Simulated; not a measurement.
# O_i (6-fold void) (+1) in a 72-atom cell of SiO2 (P3_121), part 2 of 2

Wanted: the geometry of O_i (6-fold void) at charge +1 in SiO2 (P3_121), and the states that it brings. We take a cell of 72 host atoms with 1 O put in.

Plane-wave PAW DFT, r2SCAN; relaxation and single points of a defect supercell at fixed charge in a uniform background.

So far. Step 2 (Relaxing the atoms, r2SCAN): Among the atoms that came to bonding distance: O42–O73 1.37 Å (from 2.22).

## Step 3: Single point

Level of this step: plane-wave PAW DFT, r2SCAN; single point of a charged defect supercell on the structure relaxed with r2SCAN; PAW set soft_1.

The relaxed structure is kept and the sampling changed to a 2×2×2 shifted mesh. This run also reports how far each state near the gap is spread, and the spin density at the nuclei.

The sampling is now a 2×2×2 shifted mesh.

File qp1_M1.point/input.yaml:

```yaml
crystal:
  checkpoint: "../qp1_M1.relax.run"
  host: checkpoint
total_charge: 1
basis:
  ecutwfc: 500
  xc_grid: 2
hamiltonian:
  xc: r2scan
  pseudopotentials: { kind: paw, paw: { folder: soft_1 } }
kpoints:
  mp_grid: { grid: [2, 2, 2], shift: [0.5, 0.5, 0.5] }
magnetization:
  spin_polarized: true
  initial_magnetization: 1
  spin_locking: { lock_magnetization: hard }
scf:
  occupations: { method: fermi_dirac, width: 0.01 }
  max_iter: 60
output:
  forces: true
  eigenvalues: true
  charged_corrections:
    epsilon: [2.49, 2.49, 2.52]
    static_epsilon: [4.64, 4.64, 4.86]
    defect_position: [0.496901, 0.162989, 0.099574]
  eigenstates: { localisation: true }
  populations: true
  efg: {}
checkpoint:
  read: "../qp1_M1.relax.run"
  write: "../qp1_M1.point.run"
  compress: false
  write_wavefunctions: false
  write_every: 100000
```

Run with:

```bash
$ dft run input.yaml --threads 8 --pin off --max-ram 22609MiB --backend cpu --events-out ev --progress --plain --runs-dir out
```

Numbers of over 12 decimals in the logs are rounded to 6 here.

What it wrote:

```text
[...]
crystal.checkpoint: the structure is that of <dir>, a `relax` run, at its step 18: its result, under r2scan at a charge of 1 e; 73 atoms read, 0 with a starting moment; crystal.structure_sha256 for this input is
[...]
Crystal: 73 atoms, lattice volume = 908.797 Å³
Basis set: ecut = 500 eV, 23025 PW (Γ), exchange–correlation on 144×144×160 points (8 copies of the dense FFT grid, shifted against one another)
Bands: 268, of which v1, the nominal top of the filled ones, is band 195 counted from 1 (194 counted from 0)
Symmetry: 1 space group operations
[...]
k-points: 4 of 8 (time reversal used)
[...]
Stability of the state it starts from, as read at its close in the collinear treatment: not read, because the mixer in use, unlike msr1, does not test its closes by its own steps (another_mixer); its run was given moments
Starting moments: Σ|m| = 1 μB on 73 of 73 sites; this step starts from the density that it was given
[...]
SCF iter   5: F=-43288.587332 eV  HF=-43288.587332 eV  |F-HF|=8.64e-9  |Δ(HF+E_count)|=   6.18e-8  Δρ=1.48e-6 (↑1.27e-6 ↓1.48e-6)  dr2=4.76e-8  dr2_τ=4.24e-10  dr2_m=7.80e-10  M=1.000 μB ∫|m|=1.110 μB  ethr=2.57e-11  ⟨swp⟩=7.2  Hψ=8335  notcnv=0
SCF 1 converged in 5 iterations: F = -43288.587332 eV  dr2 = 4.76e-8
[...]
this state was not tested for a lower state beside it, because the mixer in use, unlike msr1, does not test its closes by its own steps (another_mixer; see scf.mixing.algorithm and scf.lower_state_search)
SCF converged after 5 iterations
Magnetization: 1.0000 μB (195.0000 up, 194.0000 down)
Absolute magnetization: 1.1092 μB (∫|ρ↑−ρ↓|, with the PAW one-centre terms)
[...]
Per-site moments (μB) at R_I (Å): [(-0.000296064, 0.662815), (5.198513667762234e-7, 0.664698), (-1.2142623756510122e-5, 0.663066), [... 70 left out ...]
Free energy (F): -43288.587332 eV
[...]
Internal energy: -43288.587332 eV  (E = F + TS)
E sigma→0 (E₀):  -43288.587332 eV
Fermi energy:    3.033208 (↑ 5.185501, ↓ 3.030795) eV
[...]
--- Forces (eV/Å), atoms counted from 1 ---
  atom   1  Si     0.00412947     0.00014221     0.00263958
  atom   2  Si    -0.00100644    -0.00202628    -0.00466268
  atom   3  Si    -0.00240387     0.00177803     0.00204397
  [... 3 atoms left out ...]
  atom   7  O      0.00138939    -0.00280371     0.00002089
  atom   8  O      0.00367327     0.00183392    -0.00124145
  [... 9 atoms left out ...]
  atom  18  O     -0.00025838     0.00032330    -0.00473679
  [... 4 atoms left out ...]
  atom  23  O      0.00001878    -0.00146199    -0.00157606
  [... 13 atoms left out ...]
  atom  37  Si    -0.00564315    -0.00248620     0.00305577
  [... 4 atoms left out ...]
  atom  42  O      0.00368746     0.00409085    -0.01380593
  atom  43  O     -0.00211236     0.00134381    -0.00357300
  [... 5 atoms left out ...]
  atom  49  O      0.00389798    -0.00158324     0.00288443
  [... 23 atoms left out ...]
  atom  73  O     -0.00267862     0.00439514     0.01125709
  max |Σ_I F_I| component: 1.53e-3 eV/Å
--- PAW observables at the nuclei: V_zz in 10²¹ V/m², potentials from the cell's mean, atoms counted from 1 ---
  [... 4 lines on atoms farther from the defect left out ...]
  atom   3  Si V_zz =    +1.764712   η = 0.3162   by run symmetry: allowed
            electrostatic potential = -1353.913676 V   contact ρ = 12845.064716 e/Å³   contact ρ_s (e/Å³): all electrons -0.000875, valence -0.000867
  [... 6 lines on atoms farther from the defect left out ...]
  atom   7  O  V_zz =    +9.452559   η = 0.1486   by run symmetry: allowed
[...]
atom   8  O  V_zz =    +9.673416   η = 0.2703   by run symmetry: allowed
[...]
atom  18  O  V_zz =    +8.775268   η = 0.2115   by run symmetry: allowed
[...]
atom  23  O  V_zz =    +9.130936   η = 0.1876   by run symmetry: allowed
[...]
atom  37  Si V_zz =    +1.034339   η = 0.2152   by run symmetry: allowed
[...]
atom  42  O  V_zz =   +19.124787   η = 0.5584   by run symmetry: allowed
[...]
atom  43  O  V_zz =    +9.197231   η = 0.2868   by run symmetry: allowed
[...]
atom  49  O  V_zz =    +9.696036   η = 0.1646   by run symmetry: allowed
[...]
atom  73  O  V_zz =   -33.537625   η = 0.6954   by run symmetry: allowed
[...]
F Makov-Payne    = n/a  (the rows are of the electrons' constant alone; dft place-levels tells what screens the charge)
[...]
--- Band table (eV; the first three rows and the last of 8) ---
[...]
[... further k-points left out ...]
--- Löwdin populations: 73 sites ---
  site symbol       q [e]    m [muB]
     0     Si      2.1979    -0.0041
     1     Si      2.1924    -0.0000
     2     Si      2.1943    -0.0011
  [... 3 atoms left out ...]
     6      O      6.7837     0.0051
     7      O      6.7700    -0.0004
  [... 9 atoms left out ...]
    17      O      6.7549     0.0743
  [... 4 atoms left out ...]
    22      O      6.7848     0.0005
  [... 13 atoms left out ...]
    36     Si      2.1983    -0.0035
  [... 4 atoms left out ...]
    41      O      6.2579     0.1565
    42      O      6.7838     0.0257
  [... 5 atoms left out ...]
    48      O      6.7818     0.0064
  [... 23 atoms left out ...]
    72      O      6.0645     0.7289
  spilling = 0.013419 (of n_electrons = 389.000000)
```

Run time: 2.2 min. Hardware: 8 threads of Arm Neoverse V2, shared host; peak memory 10 GiB.

Under r2SCAN at a 2×2×2 shifted mesh the largest force component on this structure is 0.01 eV/Å.

From eigenstates.tsv, first k-point; energies on the run's zero. The participation number counts the atoms that a state is spread over, of 73; bands count from 0.

```csv
spin,band,energy (eV),occupation,participation,largest share on,share
down,188,1.992,1.00,34.5,O36,0.06
down,189,2.042,1.00,31.0,O68,0.07
down,190,2.064,1.00,37.0,O36,0.05
down,191,2.111,1.00,28.5,O17,0.07
down,192,2.138,1.00,33.9,O26,0.05
down,193,2.170,1.00,31.8,O36,0.07
down,194,3.888,0.00,2.2,O73,0.65
down,195,8.709,0.00,3.6,O73,0.41
down,196,9.512,0.00,45.9,O42,0.06
down,197,10.010,0.00,34.7,Si57,0.06
down,198,10.352,0.00,53.3,O45,0.04
up,189,2.001,1.00,37.7,O35,0.06
up,190,2.036,1.00,27.7,O18,0.08
up,191,2.053,1.00,31.9,O34,0.06
up,192,2.105,1.00,26.5,O25,0.07
up,193,2.128,1.00,31.0,O26,0.05
up,194,2.165,1.00,27.8,O36,0.08
up,195,8.200,0.00,3.1,O73,0.44
up,196,9.473,0.00,47.0,O42,0.06
up,197,9.991,0.00,34.4,Si38,0.06
up,198,10.342,0.00,53.9,O45,0.04
up,199,10.402,0.00,54.1,Si57,0.04
```

Under r2SCAN at the first k-point of a 2×2×2 shifted mesh, the highest filled state is spin down, spread over 32 of 73 atoms, and the lowest empty one, 1.72 eV above it, is spin down, spread over 2 of 73 atoms.

Valence electrons by atom (Löwdin), nearest atoms first, with the excess over far atoms of the same element, which can also hold differences between inequivalent host sites (the log counts sites from 0):

```csv
atom,distance from the centre (Å),electrons,excess
O73,0.80,6.064,-0.722
O42,2.00,6.258,-0.529
O23,2.22,6.785,-0.002
O43,2.27,6.784,-0.003
O8,2.37,6.770,-0.017
Si3,2.43,2.194,0.002
O49,2.53,6.782,-0.005
O18,2.55,6.755,-0.032
```

The largest moments in the atoms' spheres: O73 0.48, O42 0.12, O18 0.06, O43 0.02, O40 0.01, O49 0.01 μB.

Isotropic hyperfine couplings from the contact spin densities (Fermi contact term with core polarisation, no dipolar part), the largest:

```csv
atom,isotope,distance from the centre (Å),contact spin density (e/Å³),A (MHz)
O73,17O,0.80,0.826,-74.2
O42,17O,2.00,0.332,-29.8
O18,17O,2.55,0.268,-24.1
O43,17O,2.27,0.160,-14.3
Si57,29Si,3.17,-0.0320,4.2
Si1,29Si,3.16,-0.0237,3.1
O40,17O,3.43,0.0346,-3.1
Si47,29Si,3.01,-0.0228,3.0
Si38,29Si,2.75,-0.0125,1.7
O13,17O,4.44,0.0166,-1.5
```

## Step 4: Results

* charge: +1
* total moment: 1.00 μB, locked in the input
* energy gained in the first finished relaxation of this state as set up: 4.49 eV, from the start as set up
* largest displacement from the places given at the start: 0.81 Å
* neighbours of O73: O 1.37, O 2.34, Si 2.49, Si 2.59, O 2.59, O 2.61, O 2.62 Å
* highest filled state at the first k-point: spin down, spread over 32 of 73 atoms
* lowest empty state at the first k-point: 1.72 eV above it, spin down, spread over 2 of 73 atoms
* largest moment in an atom's sphere: 0.48 μB on O73
* largest contact hyperfine coupling: -74 MHz (17O, O73)

In words: At charge +1 the cell relaxes by 4.49 eV from its start (a figure that depends in part on that start) in its first finished relaxation; after the last one (r2SCAN) atoms stand up to 0.81 Å from the places given at the start; at the first k-point the highest filled state is spread over 32 of 73 atoms and the lowest empty one lies 1.72 eV above it. The energy fell by 4.494 eV from the randomly displaced start; against the sites as typed, O73 ends farthest off, by 0.81 Å, once the mean shift is taken out. O73 ends 0.80 Å from where it was put, so the defect's name tells the start alone. Limits: r2SCAN makes the gap too small and tends to spread out bound carriers.

[Logs are printed without paths, hosts, clocks, repeated set-up lines and the standing remarks that a program may print on its own settings, such as how far it seeks lower states.]

[Hosts, paths, dates, database ids (printed as entryN), source tags and the programs' standing remarks are cut or masked in the printed files.]

[A defect's name tells the site on which it was built; relaxed atoms can leave that site.]

[For some hosts the program warned that the k-mesh of the response run may be too coarse for force constants and the static dielectric constant; such warnings are not shown here.]
